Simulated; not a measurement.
# Polarisability and absorbance of two-dimensional AsOF3 (model structure), part 3 of 3

Wanted: the polarisability per area and the absorbance of a AsOF3 (model structure) sheet. The cell was made here by substitution or stacking, whether or not such a phase is known.

DFT, PBE, plane-wave PAW, default files, scalar-relativistic, independent-particle optical response without local fields.

So far. Step 3 (Ground state and bands): There is a gap, 1.35 eV on the path, so no carriers' term is needed.

## (5) Static response with local fields

Perturbation theory gives the static response with local fields and the functional's kernel, and it needs no empty bands.

This step: DFT, PBE, plane-wave PAW, default files, scalar-relativistic, static field response by perturbation theory with local fields.

Contents of input.yaml:

```yaml
crystal:
  lattice:
    - [3.9008276389, 0.0, 0.0]
    - [3.9008276389, 3.4868535161, 0.0]
    - [0.0, 0.0, 18.45]
  atoms:
    - { symbol: As, position: [0.0, 0.0, 0.5] }
    - { symbol: F, position: [0.0, 0.0, 0.5934974885] }
    - { symbol: F, position: [0.5, 0.0, 0.5] }
    - { symbol: F, position: [0.0, 0.0, 0.4065025115] }
    - { symbol: O, position: [0.5, 0.5, 0.5] }
  periodic: [true, true, false]
kpoints:
  mp_grid: { grid: [10, 10, 1] }
scf:
  occupations: { method: fixed }
hamiltonian:
  xc: pbe
  pseudopotentials: { kind: paw }
dielectric: {}
```

Launch:

```bash
dft run input.yaml --threads 4 --pin off --max-ram 8192MiB --backend cpu --events-out ev --progress --plain --runs-dir out
```

Numbers of over 12 decimals in the logs are rounded to 6 here.

The log of the run:

```text
[...]
Warning: crystal.symmetry: narrowed to the stabiliser of the run's FFT grids — unitary ops 8 → 4. A dielectric: run reduces its k-points by its symmetry operations and, unless it solves one direction alone, fills in the field directions that it does not solve by them, which is exact only for operations that map its FFT grids onto themselves: under any other, a row that it fills in would bear another direction's share of the grids' error, or an atom's Born charges a like atom's. Excluded: 4 operations. The run can therefore solve more perturbations, solve them on more k-points, or both, and cost more. [rest of the remark cut]
[...]
Crystal: 5 atoms, lattice volume = 417.571 Å³
Basis set: ecut = 420 eV, 8209 PW (Γ), exchange–correlation on 72×72×432 points (8 copies of the dense FFT grid, shifted against one another)
Bands: 26, of which v1, the nominal top of the filled ones, is band 21 counted from 1 (20 counted from 0)
Symmetry: 8 space group operations
k-points: 52 of 100 (irreducible under 1 space group operation, time reversal used)
[...]
SCF iter   1: F=—  HF=-7845.810783 eV  |F-HF|=—  |Δ(HF+E_count)|=         —  Δρ=2.73e-3  dr2=1.72e-2  ethr=1.77e-3  ⟨swp⟩=5.9  Hψ=6462  notcnv=0  defer=149
[...]
SCF iter  10: F=-7845.807045 eV  HF=-7845.807045 eV  |F-HF|=3.94e-10  |Δ(HF+E_count)|=  1.10e-10  Δρ=1.37e-7  dr2=2.79e-11  ethr=1.00e-12  ⟨swp⟩=16.0  Hψ=7852  notcnv=0
SCF 1 converged in 10 iterations: F = -7845.807045 eV  dr2 = 2.79e-11
[...]
DFPT response loops at Γ: preconditioner auto → none (the input reference at scf.mixing.eps_inf says where Resta's filter doesn't serve); β = 0.50; Broyden in place of MSR1
── the response to a field inside a basis, on 10×10×1 k-points: an SCF that follows is theirs, and a resumed run solves both again ──
Bands: 22, of which v1, the nominal top of the filled ones, is band 21 counted from 1 (20 counted from 0)
k-points: 30 of 100 (irreducible under 4 space group operations)
[...]
Eigensolver: Dense (30 Hₖ)
SCF iter   1: F=—  HF=-7845.795386 eV  |F-HF|=—  |Δ(HF+E_count)|=         —  Δρ=1.79e-4  dr2=3.24e-5  ethr=1.00e-1
[...]
SCF iter   5: F=-7845.795380 eV  HF=-7845.795380 eV  |F-HF|=9.37e-9  |Δ(HF+E_count)|=   1.41e-7  Δρ=2.20e-6  dr2=1.90e-8  ethr=1.58e-9
SCF 1 converged in 5 iterations: F = -7845.795380 eV  dr2 = 1.90e-8
[...]
SCF converged after 10 iterations
Free energy (F): -7845.807045 eV
[...]
Internal energy: -7845.807045 eV  (E = F + TS)
E sigma→0 (E₀):  -7845.807045 eV
Fermi energy:    -8.913248 eV
[...]
--- Band table (eV; the first three rows and the last of 52) ---
  k-point 0: bands = [... 17 lower, -11.2253, -10.7863, -9.7431, -9.7383, -7.5593, -0.8545 (-0.8546°), -0.6396 (-0.6399°), 0.2383, ... 1 higher]
  k-point 1: bands = [... 17 lower, -11.2211, -10.8481, -9.7891, -9.6139, -7.3305, -0.7181 (-0.7182°), -0.5379 (-0.5382°), 0.3657, ... 1 higher]
  k-point 2: bands = [... 17 lower, -11.2096, -11.0023, -9.9259, -9.3576, -6.6436, -0.3187 (-0.3188°), -0.2385 (-0.2387°), 0.7358, ... 1 higher]
  k-point 51: bands = [... 17 lower, -10.8348, -10.7814, -10.4111, -9.7527, -5.5264, -2.0183, 1.3424, 1.5032, ... 1 higher]
  ° read free of the cell's end (the report's vacuum.weakly_bound_levels)
--- Dielectric response (ions clamped): 3 representative field directions + reference, inside a basis on a mesh of 100 k-points (Σ response iterations 18) ---
  ε∞ (high-frequency dielectric tensor):
        1.294663     0.000000    -0.000000
        0.000000     1.336687     0.000000
       -0.000000     0.000000     1.094477
  α∞ (the layer's polarisability for a field applied outside it; Å, Gaussian; ε∞ is over the cell's 30.700 Å):
        0.719873     0.000000    -0.000000
        0.000000     0.822538     0.000000
       -0.000000     0.000000     0.230811
  Born effective charges Z* (e; rows j = field, columns β = displacement):
    site 0:
         5.25709    0.00000    0.00000
        -0.00000    6.25692    0.00000
        -0.00000    0.00000    1.33556
    site 1:
        -0.57092    0.00000    0.00000
        -0.00000   -0.85459   -0.00000
         0.00000   -0.00000   -0.46655
    site 2:
        -3.31719   -0.00000   -0.00000
         0.00000   -0.67973    0.00000
         0.00000    0.00000   -0.17027
    site 3:
        -0.57092    0.00000   -0.00000
        -0.00000   -0.85459   -0.00000
        -0.00000    0.00000   -0.46655
    site 4:
        -0.79806   -0.00000   -0.00000
         0.00000   -3.86800   -0.00000
         0.00000   -0.00000   -0.23218
  Z* charge neutrality: 2.858e-3 e pre-enforcement
  solved inside a basis spanned on kpoints, on 10×10×1 k-points, its susceptibility summed on 14×10×1: ε∞ is read to err by 1.7e-3, Z* by 2.1e-2 e (field_mesh: kpoints solves on kpoints); Z* is corrected for what the basis lacks
```

It took 47 s on 4 threads of AMD EPYC 9R45, shared host; peak memory 3 GiB.

This step gave:

```
static polarisability along x : 0.7199 Å
```

Polarisability per area with local fields (Å):

```
0.7199 0.0000 0.0000
0.0000 0.8225 0.0000
0.0000 0.0000 0.2308
```

Diagonal elements. Born, by row:

```
atom  Z*xx (e)  Z*yy (e)  Z*zz (e)
 As1     5.257     6.257     1.336
  F2    -0.571    -0.855    -0.467
  F3    -3.317     -0.68     -0.17
  F4    -0.571    -0.855    -0.467
  O5    -0.798    -3.868    -0.232
```

The principal values of the polarisability per area with local fields are 0.2308, 0.7199 and 0.8225 Å.

## (6) Outcome

| Item | Value |
| --- | --- |
| gap on the path | 1.35 eV |
| least direct gap on the path | 2.18 eV |
| static polarisability along x | 0.745 Å |
| onset (0.5 % absorbance, or the direct gap if higher) | 2.18 eV |
| strongest absorbance peak | 9.59 eV |
| peak absorbance | 11.2 % |
| static polarisability along x (static response with local fields) | 0.720 Å |

**Reading.** At this level (PBE, independent particles) the AsOF3 sheet has a static in-plane polarisability of 0.75 Å (0.72 Å with local fields) and absorbs 0.9 % of green light at normal incidence (E ∥ x). The gap is indirect (1.35 eV), so absorption without phonons can begin only at the direct gap of 2.18 eV. In the base run the highest peak of the absorbance is 11.2 % of normally incident light, at 9.59 eV (E ∥ x, up to 20 eV). With local fields and the functional's kernel the static response is 0.720 against 0.745 for independent particles (-3 %). In the base spectrum excitons and phonon-assisted transitions are missing, and so are local fields; PBE gaps are as a rule too small, which pulls the onset down and the polarisability up. In the base run ε includes the program's bounded estimate of what the bands above those summed add. In the base run the cell is 18.4 Å high, and the in-plane polarisability is (ε − 1) times that height over 4π; a run in another cell uses its own height.

[Logs are printed without paths, hosts, clocks, repeated set-up lines and the standing remarks that a program may print on its own settings, such as how far it seeks lower states.]

[Hosts, paths, dates, database ids (printed as entryN), source tags and the programs' standing remarks are cut or masked in the printed files.]
